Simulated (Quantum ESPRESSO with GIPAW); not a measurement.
# 19F shielding of LiF under strain

GIPAW runs (PBEsol, plane-wave PAW from pslibrary 1.0.0 recipes, cutoffs 55 and 330 Ry, one 7×7×4 mesh for all shielding runs; Quantum ESPRESSO with GIPAW, a patched development version; no spin-orbit coupling, no macroscopic shape term) on LiF, space group P6_3mc before straining. The cell below is strained along the z axis of the cell given, with the other two held, and the atoms are relaxed in pw.x at each strain, zero included.

```
CELL_PARAMETERS angstrom
3.06094 0.00000 0.00000
-1.53047 2.65085 0.00000
0.00000 0.00000 4.80732
ATOMIC_POSITIONS crystal
F 0.66667 0.33333 0.49384
F 0.33333 0.66667 0.99384
Li 0.66667 0.33333 0.88115
Li 0.33333 0.66667 0.38115
```

The cell is a computed entry of the Materials Project; it need not be the form that is stable at ambient conditions.

The bonds are those of F (atom 1; bound to Li4). One row is withheld.

```csv
strain (%),mean bond (Å),σ_iso F (ppm),σ_iso Li (ppm),span F (ppm)
-2,1.8412,360.04,80.684,0.5
-1.5,1.8438,360.39,80.736,0.5
-1,1.8463,360.74,80.787,0.5
0,1.8518,361.43,80.892,0.4
+0.5,1.8546,361.77,80.944,0.2
+1,1.8574,?,?,?
+2,1.8630,362.73,81.099,0.0
```

**Task.** Fit σ_iso of F against strain, judge whether a straight line is enough, and predict the withheld row at +1 %.

1. With n = 6: Σx = -2.000, Σy = 2167.10, Σx² = 11.5000, Σxy = -715.060.

2. Slope b = (nΣxy − ΣxΣy)/(nΣx² − (Σx)²) = 0.67 ppm per %, intercept a = (Σy − bΣx)/n = 361.41 ppm.

3. Residuals (run less line), in the order of the table: -0.02, -0.01, +0.01, +0.02, +0.02, -0.03 ppm. They bend in one sense; the largest is 1.0 % of the range of σ, so a line serves for most purposes and a parabola takes up the rest: σ = 361.43 + 0.674 x − 0.012 x², with residuals of 0.01 ppm or less.

4. At +1 % (inside the fitted range) the line gives 362.08 ppm and the parabola 362.09 ppm.

5. The run gives:

```csv
strain (%),mean bond (Å),σ_iso F (ppm),σ_iso Li (ppm),span F (ppm)
+1,1.8574,362.10,80.996,0.2
```

Prediction less run: the line misses by -0.02 ppm, the parabola by -0.01 ppm. By the parabola, a strain of +1 % changes σ of F by +0.66 ppm and one of −1 % by -0.69 ppm; the mean slope is +0.67 ppm per %, or 1.2 ppm for 0.01 Å of mean bond length. The shift moves the opposite way, scaled by the slope of a reference line. Over the table σ of Li goes from 80.68 to 81.10 ppm. Zero strain is the database's lattice with relaxed atoms, not this functional's rest cell, and neither cutoff nor mesh was tested for the slopes. The omitted shape term, common to all sites, changes with strain too. This build of gipaw.x prints that it is not audited and that its numbers are no references by themselves. The relaxations ran on cheaper settings and stop at small residual forces, which adds noise that small residuals can't be told from.

Wall times in the study that this comes from, which may hold more runs than are used here (PBEsol, LiF, 4 atoms), all on 4 MPI ranks of Arm Neoverse V1, shared host:

| program | run | k-mesh | cutoff | runs | wall time |
| --- | --- | --- | --- | --- | --- |
| Quantum ESPRESSO's pw.x | SCF | 7×7×4 | 55 Ry | 8 | 4.1 to 5 s each |
| Quantum ESPRESSO's pw.x | relaxation of atoms | 6×6×4 | 50 Ry | 1 | 3.8 s |
| Quantum ESPRESSO's gipaw.x | NMR shieldings | 7×7×4 | 55 Ry | 7 | 55 to 57 s each |
| Quantum ESPRESSO's pw.x | relaxation of atoms | 7×7×4 | 50 Ry | 6 | 8.1 to 13 s each |

Each time is that of one step. Some steps read the files of earlier runs, which need not all be listed here.

[Banner, clock, file and message-heading lines were taken out of the pw.x and gipaw.x logs.]

[Logs are printed without paths, hosts, clocks, repeated set-up lines and the standing remarks that a program may print on its own settings, such as how far it seeks lower states.]

[Hosts, paths, dates, database ids (printed as entryN), source tags and the programs' standing remarks are cut or masked in the printed files.]

[This study's Quantum ESPRESSO runs used a patched development version (8.0dev).]
